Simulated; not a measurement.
# Optical spectrum of KBr, level by level

Settings are changed, step by step, from a base run on KBr.

Program: an electronic-structure code. Level of theory: DFT, PBE, plane-wave PAW, default files, scalar-relativistic, independent-particle optical response without local fields. Results are calculated unless marked as measured.

## (1) The structure

The structure is cubic, space group Fm-3m (No. 225). Conventional cell: a = 6.600 Å, b = 6.600 Å, c = 6.600 Å, α = 90.00°, β = 90.00°, γ = 90.00°. Nearest to Br lie 6 K at 3.30 Å. Nearest to K lie 6 Br at 3.30 Å. Farther neighbours and most contacts between anions are not listed.

## (2) Spectrum

With the density converged, the vertical transitions are summed over the zone.

input.yaml

```yaml
crystal:
  lattice:
    - [0.0, 3.3, 3.3]
    - [3.3, 0.0, 3.3]
    - [3.3, 3.3, 0.0]
  atoms:
    - { symbol: Br, position: [0.5, 0.5, 0.5] }
    - { symbol: K, position: [0.0, 0.0, 0.0] }
kpoints:
  mp_grid: { grid: [6, 6, 6] }
scf:
  occupations: { method: fixed }
hamiltonian:
  xc: pbe
  pseudopotentials: { kind: paw }
output:
  optics:
    e_range: [0, 40]
    de: 0.05
    sigma: 0.2
    nscf_kmesh: { grid: [8, 8, 8] }
    bands: auto
```

Run with:

```sh
dft run input.yaml --threads 2 --pin off --max-ram 5120MiB --backend cpu --events-out ev --progress --plain --runs-dir out
```

Numbers of over 12 decimals in the logs are rounded to 6 here.

The log of the run:

```text
[...]
Crystal: 2 atoms, lattice volume = 71.874 Å³
Basis set: ecut = 420 eV, 1411 PW (Γ)
Bands: 12, of which v1, the nominal top of the filled ones, is band 8 counted from 1 (7 counted from 0)
[...]
Space group: Fm-3m (ITA 225), of the structure as read, at distance tolerance 4.2e-5 Å
k-points: 16 of 216
[...]
preconditioner: auto → none  [insulator: Δε(μ)=4.426 eV  Ē_g=14.771 eV  n_scr=14 (ndim 8)  ℏωp=16.4 eV  f_vac=0.056  ε∞_Penn≈2.2]
[...]
SCF 1 converged in 10 iterations: F = -4324.496606 eV  dr2 = 4.06e-15
[...]
SCF converged after 10 iterations
Free energy (F): -4324.496606 eV
[...]
Fermi energy:    1.069191 eV
[...]
(head of the table of spectra)
# eps_inf(xx yy zz) = 2.822946 2.822946 2.822946
# eps_inf_bands = all
# eps_inf_summed_bands(xx yy zz) = 2.816762 2.816762 2.816762
# eps_inf_completed(xx yy zz) = 2.822946 2.822946 2.822946
# k_sum = mesh_cells
# eps2_relative_error = 0.0005
# eps_inf_relative_error = 0.0038
# f_sum_n_eff(xx yy zz) = 13.410687 13.410687 13.410687 of n_electrons = 16.000000
# f_sum_n_eff_momentum_only(xx yy zz) = 14.002980 14.002980 14.002980
# n_bands = 44
# n_bands_set_by = photon_energy
# valid_up_to_ev = 31.846581
# evaluated_top_ev = 64.100000
# all_electron_strengths = true
# band_completion = completed
# lanczos_steps = 6
# wanted_up_to_ev = 24.600000
# change_inside_cells = 0.0001 (estimated)
```

It took 11 s on 2 threads of Intel Xeon Platinum 8375C at 2.90GHz (Ice Lake), shared host; peak memory 0.58 GiB; 21 s of CPU time.

Read-outs, printed or worked out from the files:

```
electronic dielectric constant ε∞, mean over x, y and z (by symmetry where fewer were run) : 2.823
absorption onset, first axis (α over 10⁴ cm⁻¹, or the direct gap if that lies higher)      : 4.435 eV
main peak of Im epsilon, first axis                                                        : 9.237 eV
centre of weight of the strongest loss peak in the window                                  : 24.23 eV
least direct gap on the mesh                                                               : 4.435 eV
bands summed                                                                               : 44
spectra valid up to                                                                        : 31.85 eV
program's estimate of the k-sum error in Im epsilon                                        : 0.05 %
electrons in the f-sum                                                                     : 13.41
```

The Im ε, any direction has structure finer than the step of the table below, so its rows give means over 1 eV, whole bins alone (the curve runs from 0 to 29.3 eV). Peaks (eV: height): 7.1: 4.82, 9.2: 4.86, 14.9: 2.03, 20.8: 2.22, 22.2: 1.80.

Table of Im ε, any direction by photon energy; means over each step:

| photon energy (eV) | Im ε, any direction |
| --- | --- |
| 3 | 0 |
| 4 | 0.0243 |
| 5 | 0.579 |
| 6 | 1.48 |
| 7 | 4.21 |
| 8 | 2.56 |
| 9 | 3.67 |
| 10 | 3.10 |
| 11 | 1.08 |
| 12 | 0.902 |
| 13 | 0.594 |
| 14 | 0.825 |
| 15 | 1.56 |
| 16 | 0.609 |
| 17 | 0.373 |
| 18 | 0.954 |
| 19 | 0.787 |
| 20 | 1.18 |
| 21 | 1.79 |
| 22 | 1.38 |
| 23 | 0.830 |
| 24 | 0.352 |
| 25 | 0.347 |
| 26 | 0.267 |
| 27 | 0.115 |
| 28 | 0.113 |

## (3) All-electron LAPW

An all-electron basis checks the pseudopotential approximation; it sums at mesh points, without interpolation.

This step: DFT, PBE, all-electron LAPW, scalar-relativistic, independent-particle optical response without local fields.

input.yaml, the sections that differ from step 2:

```yaml
hamiltonian:
  xc: pbe
  pseudopotentials: { kind: all_electron, lapw: {} }
output:
  optics:
    e_range: [0, 20]
    de: 0.05
    sigma: 0.2
    nscf_kmesh: { grid: [10, 10, 10] }
    bands: { spectra_wanted_up_to: 20 }
# crystal, kpoints, scf: as in step 2
```

The log of the run:

```text
[...]
Crystal: 2 atoms, lattice volume = 71.874 Å³
Basis set: ecut = 150.220463 eV, 307 PW (Γ), exchange–correlation at level 2
Bands: 21, of which v1, the nominal top of the filled ones, is band 17 counted from 1 (16 counted from 0)
[...]
k-points: 16 of 216
[...]
SCF 1 converged in 9 iterations: F = -87313.302329 eV  dr2 = 1.53e-13
[...]
SCF converged after 9 iterations
Free energy (F): -87313.302329 eV
[...]
Fermi energy:    2.134779 eV
[...]
(head of the table of spectra)
# eps_inf(xx yy zz) = 2.818448 2.818448 2.818448
# eps_inf_bands = summed_not_served
# eps_inf_summed_bands(xx yy zz) = 2.818448 2.818448 2.818448
# eps_inf_relative_error = 0.0020
# f_sum_n_eff(xx yy zz) = 14.237162 14.237162 14.237162 of n_electrons = 34.000000
# n_bands = 60
# n_bands_set_by = photon_energy
# valid_up_to_ev = 35.737945
# evaluated_top_ev = 269.850000
```

The job ended after 13 s (2 threads; peak memory 0.34 GiB).

Read-outs, printed or worked out from the files:

* electronic dielectric constant ε∞, mean over x, y and z (by symmetry where fewer were run): 2.818
* centre of weight of the strongest loss peak in the window: 11.33 eV
* least direct gap on the mesh: 4.436 eV
* bands summed: 60
* spectra valid up to: 35.74 eV
* electrons in the f-sum: 14.24

The sum runs over mesh points 0.16 Å⁻¹ apart with no interpolation, so peaks are partly noise of the mesh and static values carry its error.

The runs together. Im ε against photon energy; read off at these points:

| photon energy (eV) | base run | all-electron LAPW |
| --- | --- | --- |
| 3.0 | 0 | 0 |
| 4.0 | 1.5e-4 | 5.1e-4 |
| 5.0 | 0.606 | 0.447 |
| 6.0 | 1.19 | 1.47 |
| 7.0 | 4.80 | 4.54 |
| 8.0 | 2.49 | 2.53 |
| 9.0 | 4.05 | 3.88 |
| 9.2 | 4.86 | 4.90 |
| 10.0 | 3.24 | 3.02 |
| 11.0 | 1.00 | 1.01 |
| 12.0 | 0.914 | 0.880 |
| 13.0 | 0.579 | 0.552 |
| 14.0 | 0.472 | 0.447 |
| 15.0 | 1.92 | 1.96 |
| 16.0 | 0.659 | 0.568 |
| 17.0 | 0.294 | 0.288 |
| 18.0 | 1.01 | 1.000 |
| 19.0 | 0.812 | 0.843 |
| 20.0 | 1.17 | 1.10 |
| 20.8 | 2.22 | - |
| 21.0 | 1.95 | - |
| 22.0 | 1.55 | - |
| 22.2 | 1.80 | - |
| 23.0 | 0.828 | - |
| 24.0 | 0.308 | - |
| 25.0 | 0.301 | - |
| 26.0 | 0.205 | - |
| 27.0 | 0.114 | - |
| 28.0 | 0.0966 | - |
| 29.0 | 0.229 | - |

ε∞ stays at 2.82 and the least direct gap stays at 4.44 eV, at about the same cost. This run lacks the estimate for the higher bands; the summed bands alone gave 2.82 in the other. Part of this change is the error of a sum at mesh points without interpolation, not the method.

## (4) Functional r2SCAN

The geometry of step 2 again, with the functional and the cutoff changed.

One rung up from the GGA: a meta-GGA.

This step: DFT, r2SCAN, plane-wave PAW, default files, scalar-relativistic, independent-particle optical response without local fields.

input.yaml, the sections that differ from step 3:

```yaml
hamiltonian:
  xc: r2scan
  pseudopotentials: { kind: paw }
output:
  optics:
    e_range: [0, 40]
    de: 0.05
    sigma: 0.2
    nscf_kmesh: { grid: [8, 8, 8] }
    bands: auto
# crystal, kpoints, scf: as in step 3
```

Total energies of two functionals don't compare. The cutoff isn't typed and follows the default for these files.

The log of the run:

```text
[...]
Crystal: 2 atoms, lattice volume = 71.874 Å³
Basis set: ecut = 500 eV, 1837 PW (Γ), exchange–correlation on 144×144×144 points (64 copies of the dense FFT grid, shifted against one another)
Bands: 12, of which v1, the nominal top of the filled ones, is band 8 counted from 1 (7 counted from 0)
[...]
k-points: 16 of 216
[...]
SCF 1 converged in 7 iterations: F = -4339.313221 eV  dr2 = 6.77e-13
[...]
SCF converged after 7 iterations
Free energy (F): -4339.313221 eV
[...]
Fermi energy:    0.664570 eV
[...]
(head of the table of spectra)
# eps_inf(xx yy zz) = 2.639334 2.639334 2.639334
# eps_inf_bands = all
# eps_inf_summed_bands(xx yy zz) = 2.633428 2.633428 2.633428
# eps_inf_completed(xx yy zz) = 2.639334 2.639334 2.639334
# k_sum = mesh_cells
# eps2_relative_error = 0.0005
# eps_inf_relative_error = 0.0037
# f_sum_n_eff(xx yy zz) = 14.122837 14.122837 14.122837 of n_electrons = 16.000000
# f_sum_n_eff_momentum_only(xx yy zz) = 13.352062 13.352062 13.352062
# n_bands = 44
# n_bands_set_by = photon_energy
# valid_up_to_ev = 33.465360
# evaluated_top_ev = 66.800000
# all_electron_strengths = true
# band_completion = completed
# lanczos_steps = 7
# wanted_up_to_ev = 25.650000
# change_inside_cells = 0.0001 (estimated)
```

Wall time 17 s (2 threads); peak memory 0.73 GiB; 33 s of CPU time.

Read-outs, printed or worked out from the files:

- electronic dielectric constant ε∞, mean over x, y and z (by symmetry where fewer were run): 2.639
- absorption onset, first axis (α over 10⁴ cm⁻¹, or the direct gap if that lies higher): 5.077 eV
- main peak of Im epsilon, first axis: 10.02 eV
- centre of weight of the strongest loss peak in the window: 25.31 eV
- least direct gap on the mesh: 5.077 eV
- bands summed: 44
- spectra valid up to: 33.47 eV
- electrons in the f-sum: 14.12

The Im ε has structure finer than the step of the table below, so its rows give means over 1 eV, whole bins alone (the curve runs from 0 to 29.3 eV). Peaks (eV: height): base run 7.1: 4.82, 9.2: 4.86, 14.9: 2.03, 20.8: 2.22, 22.2: 1.80; functional r2SCAN 7.6: 4.51, 10.0: 4.76, 15.7: 1.94, 21.8: 2.11, 23.4: 1.81.

The runs together. The Im ε by photon energy; means over each step:

| photon energy (eV) | base run | functional r2SCAN |
| --- | --- | --- |
| 3 | 0 | 0 |
| 4 | 0.0243 | 0 |
| 5 | 0.579 | 0.139 |
| 6 | 1.48 | 0.701 |
| 7 | 4.21 | 2.63 |
| 8 | 2.56 | 3.52 |
| 9 | 3.67 | 1.93 |
| 10 | 3.10 | 3.78 |
| 11 | 1.08 | 2.63 |
| 12 | 0.902 | 0.871 |
| 13 | 0.594 | 0.944 |
| 14 | 0.825 | 0.477 |
| 15 | 1.56 | 1.08 |
| 16 | 0.609 | 1.35 |
| 17 | 0.373 | 0.532 |
| 18 | 0.954 | 0.444 |
| 19 | 0.787 | 0.949 |
| 20 | 1.18 | 0.696 |
| 21 | 1.79 | 1.06 |
| 22 | 1.38 | 1.75 |
| 23 | 0.830 | 1.29 |
| 24 | 0.352 | 0.974 |
| 25 | 0.347 | 0.421 |
| 26 | 0.267 | 0.339 |
| 27 | 0.115 | 0.301 |
| 28 | 0.113 | 0.127 |

ε∞ goes from 2.82 to 2.64, the least direct gap goes from 4.44 to 5.08 eV, the onset goes from 4.44 to 5.08 eV and the main peak goes from 9.24 to 10.0 eV, at 1.5 times the base run's time.

## (5) Static response, r2SCAN

A static field by perturbation theory: the induced potential is included, and the Born charges come with it.

This step: DFT, r2SCAN, plane-wave PAW, default files, scalar-relativistic, static field response by perturbation theory with local fields.

input.yaml, the sections that differ from step 4:

```yaml
dielectric: {}
# crystal, kpoints, scf, hamiltonian: as in step 4
# output: removed
```

The log of the run:

```text
[...]
Crystal: 2 atoms, lattice volume = 71.874 Å³
Basis set: ecut = 500 eV, 1837 PW (Γ), exchange–correlation on 144×144×144 points (64 copies of the dense FFT grid, shifted against one another)
Bands: 12, of which v1, the nominal top of the filled ones, is band 8 counted from 1 (7 counted from 0)
[...]
k-points: 30 of 216 (irreducible under 8 space group operations, time reversal used)
[...]
SCF 1 converged in 7 iterations: F = -4339.313221 eV  dr2 = 1.03e-12
[...]
DFPT response loops at Γ: preconditioner auto → none (the input reference at scf.mixing.eps_inf says where Resta's filter doesn't serve); β = 0.50; Broyden in place of MSR1
SCF converged after 7 iterations
Free energy (F): -4339.313221 eV
[...]
Fermi energy:    0.664569 eV
[...]
ε∞ (high-frequency dielectric tensor):
[...]
```

The job ended after 8.6 s (2 threads; peak memory 0.98 GiB; 17 s of CPU time).

Numbers from this step:

```
electronic dielectric constant ε∞, mean over x, y and z (by symmetry where fewer were run) : 2.449
```

ε∞ with local fields:

```
2.45 0.00 0.00
0.00 2.45 0.00
0.00 0.00 2.45
```

Diagonal elements. Born, by row:

| atom | Z*xx (e) | Z*yy (e) | Z*zz (e) |
| --- | --- | --- | --- |
| Br1 | -1.106 | -1.106 | -1.106 |
| K2 | 1.106 | 1.106 | 1.106 |

The ε∞ with local fields is isotropic, 2.45.

[end of part 1 of 2]

[Logs are printed without paths, hosts, clocks, repeated set-up lines and the standing remarks that a program may print on its own settings, such as how far it seeks lower states.]

[Hosts, paths, dates, database ids (printed as entryN), source tags and the programs' standing remarks are cut or masked in the printed files.]
